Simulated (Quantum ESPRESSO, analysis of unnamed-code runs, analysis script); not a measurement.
Records of electronic-structure calculations.

**Al2O3 (R-3c):Si_Al, transition levels from a 80-atom cell (Quantum ESPRESSO)**

The cell holds 80 atoms: 31 Al, 1 Si and 48 O. Cell: a = 10.292 Å, b = 10.292 Å, c = 10.292 Å, α = 55.4°, β = 55.4°, γ = 55.4°. It derives from Al2O3 (space group R-3c). Nearest the centre at fractional (0.426, 0.426, 0.426): Si2 at 0.05 Å, O26 at 1.76 Å, O49 at 1.76 Å, O20 at 1.76 Å, O47 at 1.92 Å, O18 at 1.92 Å, O25 at 1.92 Å, Al1 at 2.71 Å.

| Quantity | Value |
| --- | --- |
| method | Quantum ESPRESSO plane-wave DFT, PBEsol, GBRV 1.5 PBEsol potentials; relaxation of all atoms of a defect supercell (and 2 further levels or steps) |
| program | Quantum ESPRESSO 7.5 and analysis script |
| settings of one run | k points one point (1/4, 1/4, 1/4), cutoff 544.228 eV, 197 bands, valence Si: 4.0, Al: 3.0, O: 6.0 e, potential kinds Si: us, Al: us, O: us, pp set GBRV 1.5 PBEsol, ecut scale 0.9, cell from relaxed with Quantum ESPRESSO at this level in an earlier run |
| cost | 2 runs, 9.3 min in all on 4 MPI ranks of Arm Neoverse V2, shared host (the runs of this entry) |
| notes | The program’s warnings: the system is metallic, specify occupations. Limits: one k-point off the zone centre stands for the whole zone; PBEsol makes the gap too small and tends to spread out bound carriers. |
| gap of the host | 5.99 eV |
| formation energy at charge plus 1, Fermi level at the valence top, the exchanged atoms from their elements | -1.26 eV |

With Quantum ESPRESSO, Si_Al has (+1/0) at 5.93 eV from the valence top, in doubt (see the remarks), in a gap of 5.99 eV (charges 0 to +1 were run). The largest correction, 0.250 eV at charge +1, is 0.227 eV from the point charge and 0.023 eV from the shift.

[Hosts, paths, dates, database ids (printed as entryN), source tags and the programs' standing remarks are cut or masked in the printed files.]
